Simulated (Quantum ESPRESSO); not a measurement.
# The valence band of KPF6 as photoemission sees it, part 6 of 14

Aim: the valence spectrum of KPF6 from He I to hard X-rays, and which orbitals make each feature.

Quantum ESPRESSO 7.5; DFT, LDA, plane waves, ultrasoft GBRV pseudopotentials, scalar-relativistic.

So far. Step 5 (The base run: bands): At this level the gap is 7.29 eV on the path. Step 6 (A coarser DOS mesh: self-consistent run): The run ends at a pressure of -2.11 GPa, with forces up to 0.058 eV/Å.

### 7. A coarser DOS mesh: levels for the DOS

The levels for the density of states are solved on the fixed potential, without another SCF cycle.

The input, nscf.in:

```
&control
  calculation = 'nscf'
  prefix = 'pes'
  outdir = './tmp'
  pseudo_dir = './pp'
  verbosity = 'high'
/
&system
  ibrav = 0
  nat = 8
  ntyp = 3
  ecutwfc = 40.0
  ecutrho = 200.0
  occupations = 'smearing'
  nbnd = 48
  smearing = 'fd'
  degauss = 0.00147
/
&electrons
  conv_thr = 4.8e-08
  mixing_beta = 0.5
  electron_maxstep = 120
  diago_full_acc = .true.
/
ATOMIC_SPECIES
K 39.0983 k_lda_v1.4.uspp.F.UPF
P 30.9738 p_lda_v1.5.uspp.F.UPF
F 18.9984 f_lda_v1.4.uspp.F.UPF
CELL_PARAMETERS angstrom
 2.573384399 1.485744176 4.670025813
 -2.573384399 1.485744176 4.670025813
 0.000000000 -2.971488351 4.670025813
ATOMIC_POSITIONS crystal
K 0.500000000 0.500000000 0.500000000
P 0.000000000 0.000000000 0.000000000
F 0.081337980 0.637054720 0.081337980
F 0.081337980 0.081337980 0.637054720
F 0.637054720 0.081337980 0.081337980
F 0.362945280 0.918662020 0.918662020
F 0.918662020 0.918662020 0.362945280
F 0.918662020 0.362945280 0.918662020
K_POINTS automatic
2 2 2 0 0 0
```

Command:

```bash
OMP_NUM_THREADS=1 mpirun -n 4 pw.x -nk 4 -in nscf.in > nscf.out
```

The log of the run:

```text
[banner, memory and clock lines left out]
Program PWSCF v.7.5 starts

          URL

     Atomic positions and unit cell read from directory:
     ./tmp/pes.save/

     Message from routine setup:
     using ibrav=0 with symmetry is DISCOURAGED, use correct ibrav instead

     G-vector sticks info

     bravais-lattice index     =            0
     lattice parameter (alat)  =      10.4601  a.u.
     unit-cell volume          =     722.9626 (a.u.)^3
     number of atoms/cell      =            8
     number of atomic types    =            3
     number of electrons       =        56.00
     number of Kohn-Sham states=           48
     kinetic-energy cutoff     =      40.0000  Ry
     charge density cutoff     =     200.0000  Ry
     Exchange-correlation=  SLA  PZ   NOGX NOGC
                           (   1   1   0   0   0   0   0)

     celldm(1)=  10.460088  celldm(2)=   0.000000  celldm(3)=   0.000000
     celldm(4)=   0.000000  celldm(5)=   0.000000  celldm(6)=   0.000000

     crystal axes: (cart. coord. in units of alat)
               a(1) = (   0.464909   0.268415   0.843690 )
               a(2) = (  -0.464909   0.268415   0.843690 )
               a(3) = (   0.000000  -0.536831   0.843690 )

     reciprocal axes: (cart. coord. in units 2 pi/alat)
               b(1) = (  1.075479  0.620928  0.395090 )
               b(2) = ( -1.075479  0.620928  0.395090 )
               b(3) = ( -0.000000 -1.241856  0.395090 )

     PseudoPot. # 1 for K  read from file:
     ./pp/k_lda_v1.4.uspp.F.UPF
     Pseudo is Ultrasoft + core correction, Zval =  9.0
     Generated by new atomic code, or converted to UPF format
     Using radial grid of  841 points,  6 beta functions with:
                l(1) =   0
                l(2) =   0
                l(3) =   1
                l(4) =   1
                l(5) =   2
                l(6) =   2
     Q(r) pseudized with  6 coefficients,  rinner =    1.500   1.500   1.500
                                                       1.500   1.500

     PseudoPot. # 2 for P  read from file:
     ./pp/p_lda_v1.5.uspp.F.UPF
     Pseudo is Ultrasoft + core correction, Zval =  5.0
     Generated by new atomic code, or converted to UPF format
     Using radial grid of  903 points,  6 beta functions with:
                l(1) =   0
                l(2) =   0
                l(3) =   1
                l(4) =   1
                l(5) =   2
                l(6) =   2
     Q(r) pseudized with  8 coefficients,  rinner =    1.300   1.300   1.300
                                                       1.300   1.300

     PseudoPot. # 3 for F  read from file:
     ./pp/f_lda_v1.4.uspp.F.UPF
     Pseudo is Ultrasoft, Zval =  7.0
     Generated by new atomic code, or converted to UPF format
     Using radial grid of  799 points,  4 beta functions with:
                l(1) =   0
                l(2) =   0
                l(3) =   1
                l(4) =   1
     Q(r) pseudized with  8 coefficients,  rinner =    0.950   0.950   0.950

     atomic species   valence    mass     pseudopotential
     K                 9.00    39.09830     K ( 1.00)
     P                 5.00    30.97380     P ( 1.00)
     F                 7.00    18.99840     F ( 1.00)

     12 Sym. Ops., with inversion, found

                                    s                        frac. trans.

      isym =  1     identity

 cryst.   s( 1) = (     1          0          0      )
                  (     0          1          0      )
                  (     0          0          1      )

 cart.    s( 1) = (  1.0000000 -0.0000000 -0.0000000 )
                  ( -0.0000000  1.0000000  0.0000000 )
                  ( -0.0000000 -0.0000000  1.0000000 )

      isym =  2     180 deg rotation - cart. axis [1,0,0]

 cryst.   s( 2) = (     0         -1          0      )
                  (    -1          0          0      )
                  (     0          0         -1      )

 cart.    s( 2) = (  1.0000000  0.0000000  0.0000000 )
                  ( -0.0000000 -1.0000000 -0.0000000 )
                  (  0.0000000  0.0000000 -1.0000000 )

      isym =  3     120 deg rotation - cryst. axis [0,0,1]

 cryst.   s( 3) = (     0          1          0      )
                  (     0          0          1      )
                  (     1          0          0      )

 cart.    s( 3) = ( -0.5000000 -0.8660254  0.0000000 )
                  (  0.8660254 -0.5000000  0.0000000 )
                  ( -0.0000000  0.0000000  1.0000000 )

      isym =  4     120 deg rotation - cryst. axis [0,0,-1]

 cryst.   s( 4) = (     0          0          1      )
                  (     1          0          0      )
                  (     0          1          0      )

 cart.    s( 4) = ( -0.5000000  0.8660254 -0.0000000 )
                  ( -0.8660254 -0.5000000  0.0000000 )
                  (  0.0000000  0.0000000  1.0000000 )

      isym =  5     180 deg rotation - cryst. axis [0,1,0]

 cryst.   s( 5) = (    -1          0          0      )
[...]
cart.    s( 5) = ( -0.5000000 -0.8660254  0.0000000 )
[...]
isym =  6     180 deg rotation - cryst. axis [1,1,0]

 cryst.   s( 6) = (     0          0         -1      )
[...]
cart.    s( 6) = ( -0.5000000  0.8660254 -0.0000000 )
[...]
isym =  7     inversion

 cryst.   s( 7) = (    -1          0          0      )
[...]
cart.    s( 7) = ( -1.0000000  0.0000000  0.0000000 )
[...]
isym =  8     inv. 180 deg rotation - cart. axis [1,0,0]

 cryst.   s( 8) = (     0          1          0      )
[...]
cart.    s( 8) = ( -1.0000000 -0.0000000 -0.0000000 )
[...]
isym =  9     inv. 120 deg rotation - cryst. axis [0,0,1]

 cryst.   s( 9) = (     0         -1          0      )
[...]
cart.    s( 9) = (  0.5000000  0.8660254 -0.0000000 )
[...]
isym = 10     inv. 120 deg rotation - cryst. axis [0,0,-1]

 cryst.   s(10) = (     0          0         -1      )
[...]
cart.    s(10) = (  0.5000000 -0.8660254  0.0000000 )
[...]
isym = 11     inv. 180 deg rotation - cryst. axis [0,1,0]

 cryst.   s(11) = (     1          0          0      )
                  (     0          0          1      )
                  (     0          1          0      )

 cart.    s(11) = (  0.5000000  0.8660254 -0.0000000 )
                  (  0.8660254 -0.5000000  0.0000000 )
                  ( -0.0000000  0.0000000  1.0000000 )

      isym = 12     inv. 180 deg rotation - cryst. axis [1,1,0]

 cryst.   s(12) = (     0          0          1      )
                  (     0          1          0      )
                  (     1          0          0      )

 cart.    s(12) = (  0.5000000 -0.8660254  0.0000000 )
                  ( -0.8660254 -0.5000000  0.0000000 )
                  (  0.0000000  0.0000000  1.0000000 )

   Cartesian axes

     site n.     atom                  positions (alat units)
         1        K      tau(   1) = (   0.0000000   0.0000000   1.2655347  )
         2        P      tau(   2) = (   0.0000000   0.0000000   0.0000000  )
         3        F      tau(   3) = (  -0.2583579   0.1491630   0.6747246  )
         4        F      tau(   4) = (   0.0000000  -0.2983260   0.6747246  )
         5        F      tau(   5) = (   0.2583579   0.1491630   0.6747246  )
         6        F      tau(   6) = (  -0.2583579  -0.1491630   1.8563448  )
         7        F      tau(   7) = (  -0.0000000   0.2983260   1.8563448  )
         8        F      tau(   8) = (   0.2583579  -0.1491630   1.8563448  )

   Crystallographic axes

     site n.     atom                  positions (cryst. coord.)
         1        K      tau(   1) = (  0.5000000  0.5000000  0.5000000  )
         2        P      tau(   2) = (  0.0000000  0.0000000  0.0000000  )
         3        F      tau(   3) = (  0.0813380  0.6370547  0.0813380  )
         4        F      tau(   4) = (  0.0813380  0.0813380  0.6370547  )
         5        F      tau(   5) = (  0.6370547  0.0813380  0.0813380  )
         6        F      tau(   6) = (  0.3629453  0.9186620  0.9186620  )
         7        F      tau(   7) = (  0.9186620  0.9186620  0.3629453  )
         8        F      tau(   8) = (  0.9186620  0.3629453  0.9186620  )

     number of k points=     4  Fermi-Dirac smearing, width (Ry)=  0.0015
                       cart. coord. in units 2pi/alat
        k(    1) = (   0.0000000   0.0000000   0.0000000), wk =   0.2500000
        k(    2) = (   0.0000000   0.6209279  -0.1975450), wk =   0.7500000
        k(    3) = (   0.5377393   0.3104640  -0.3950899), wk =   0.7500000
        k(    4) = (   0.0000000   0.0000000  -0.5926349), wk =   0.2500000

                       cryst. coord.
        k(    1) = (   0.0000000   0.0000000   0.0000000), wk =   0.2500000
        k(    2) = (   0.0000000   0.0000000  -0.5000000), wk =   0.7500000
        k(    3) = (   0.0000000  -0.5000000  -0.5000000), wk =   0.7500000
        k(    4) = (  -0.5000000  -0.5000000  -0.5000000), wk =   0.2500000

     Dense  grid:    34509 G-vectors     FFT dimensions: (  48,  48,  48)

     Smooth grid:    24737 G-vectors     FFT dimensions: (  45,  45,  45)

     Dynamical RAM for                 wfc:       2.26 MB

     Dynamical RAM for     wfc (w. buffer):       2.26 MB

     Dynamical RAM for           str. fact:       1.58 MB

     Dynamical RAM for           local pot:       0.00 MB

     Dynamical RAM for          nlocal pot:       3.96 MB

     Dynamical RAM for                qrad:       3.41 MB

     Dynamical RAM for          rho,v,vnew:       4.11 MB

     Dynamical RAM for           G-vectors:       2.16 MB

     Dynamical RAM for          h,s,v(r/c):       0.42 MB

     Dynamical RAM for          <psi|beta>:       0.06 MB

     Dynamical RAM for                 psi:       4.52 MB

     Dynamical RAM for                hpsi:       4.52 MB

     Dynamical RAM for                spsi:       4.52 MB

     Dynamical RAM for      wfcinit/wfcrot:       4.58 MB

     Dynamical RAM for           addusdens:      25.67 MB

     The potential is recalculated from file :
     ./tmp/pes.save/charge-density

     Starting wfcs are   36 randomized atomic wfcs +   12 random wfcs

     Band Structure Calculation
     Davidson diagonalization with overlap

     Computing kpt #:     1  of     1 on this pool

     ethr =  8.57E-11,  avg # of iterations = 56.2

     End of band structure calculation

          k = 0.0000 0.0000 0.0000 (  3131 PWs)   bands (ev):

   -24.9375 -23.2565 -21.0246 -20.9354 -20.9354 -20.0609 -20.0609  -8.6301
    -8.6301  -8.6152  -8.1635  -5.3154  -4.8603  -4.8603  -3.4785  -3.3696
    -3.3696  -2.4698  -2.4698  -1.0368  -1.0368  -0.8319  -0.7994  -0.6859
    -0.6859   0.0508   0.0508   0.1472   7.5345  10.3473  12.1512  12.2495
    12.2495  12.9293  12.9293  12.9433  13.6871  14.1396  14.1396  15.6256
    16.4636  16.4636  17.1119  17.9833  18.1025  18.1025  18.5569  18.5569

     occupation numbers
     1.0000   1.0000   1.0000   1.0000   1.0000   1.0000   1.0000   1.0000
     1.0000   1.0000   1.0000   1.0000   1.0000   1.0000   1.0000   1.0000
     1.0000   1.0000   1.0000   1.0000   1.0000   1.0000   1.0000   1.0000
     1.0000   1.0000   1.0000   1.0000   0.0000   0.0000   0.0000   0.0000
     0.0000   0.0000   0.0000   0.0000   0.0000   0.0000   0.0000   0.0000
     0.0000   0.0000   0.0000   0.0000   0.0000   0.0000   0.0000   0.0000

          k = 0.0000 0.6209-0.1975 (  3094 PWs)   bands (ev):

   -24.9217 -23.2142 -21.0583 -20.9896 -20.9454 -20.0913 -20.0562  -8.7141
    -8.6547  -8.6197  -7.6429  -5.2677  -4.8439  -4.7753  -3.3396  -3.0254
    -2.9786  -2.6336  -2.3863  -1.6448  -1.3498  -1.3047  -0.9555  -0.8968
    -0.6831  -0.1796  -0.0780   0.0867   9.5370  10.2904  11.5470  12.1667
[...]
occupation numbers
[...]
k = 0.5377 0.3105-0.3951 (  3090 PWs)   bands (ev):

[...]
occupation numbers
[...]
k = 0.0000 0.0000-0.5926 (  3054 PWs)   bands (ev):

[...]
11.8407  11.8407  13.0175  13.0175  14.1537  14.8595  14.8595  15.4792
    15.7531  15.7531  17.5078  17.5078  17.6438  18.0741  18.2211  18.2211

     occupation numbers
     1.0000   1.0000   1.0000   1.0000   1.0000   1.0000   1.0000   1.0000
     1.0000   1.0000   1.0000   1.0000   1.0000   1.0000   1.0000   1.0000
     1.0000   1.0000   1.0000   1.0000   1.0000   1.0000   1.0000   1.0000
     1.0000   1.0000   1.0000   1.0000   0.0000   0.0000   0.0000   0.0000
     0.0000   0.0000   0.0000   0.0000   0.0000   0.0000   0.0000   0.0000
     0.0000   0.0000   0.0000   0.0000   0.0000   0.0000   0.0000   0.0000

     the Fermi energy is     2.7362 ev
     (compare with:     3.1842 eV, computed in scf)

     XML data file, pseudopotentials, collected wavefunctions

                                        0.00s GPU  (      52 calls)
```

Wall time 5.8 s (4 MPI ranks of Intel Xeon Platinum 8375C at 2.90GHz (Ice Lake), shared host).

Numbers from this step:

| Quantity | Value |
| --- | --- |
| Fermi energy | 2.736 eV |

(Continued in part 7 of 14.)

[Logs are printed without paths, hosts, clocks, repeated set-up lines and the standing remarks that a program may print on its own settings, such as how far it seeks lower states.]

[Hosts, paths, dates, database ids (printed as entryN), source tags and the programs' standing remarks are cut or masked in the printed files.]

[Maps of the electrostatic potential energy from the unnamed code leave out the sawtooth potential of an applied field or a dipole correction, so their vacuum need not be flat; work functions include it.]

[Peak lists hold at most the 14 tallest peaks of each spectrum; further lines can be left out.]
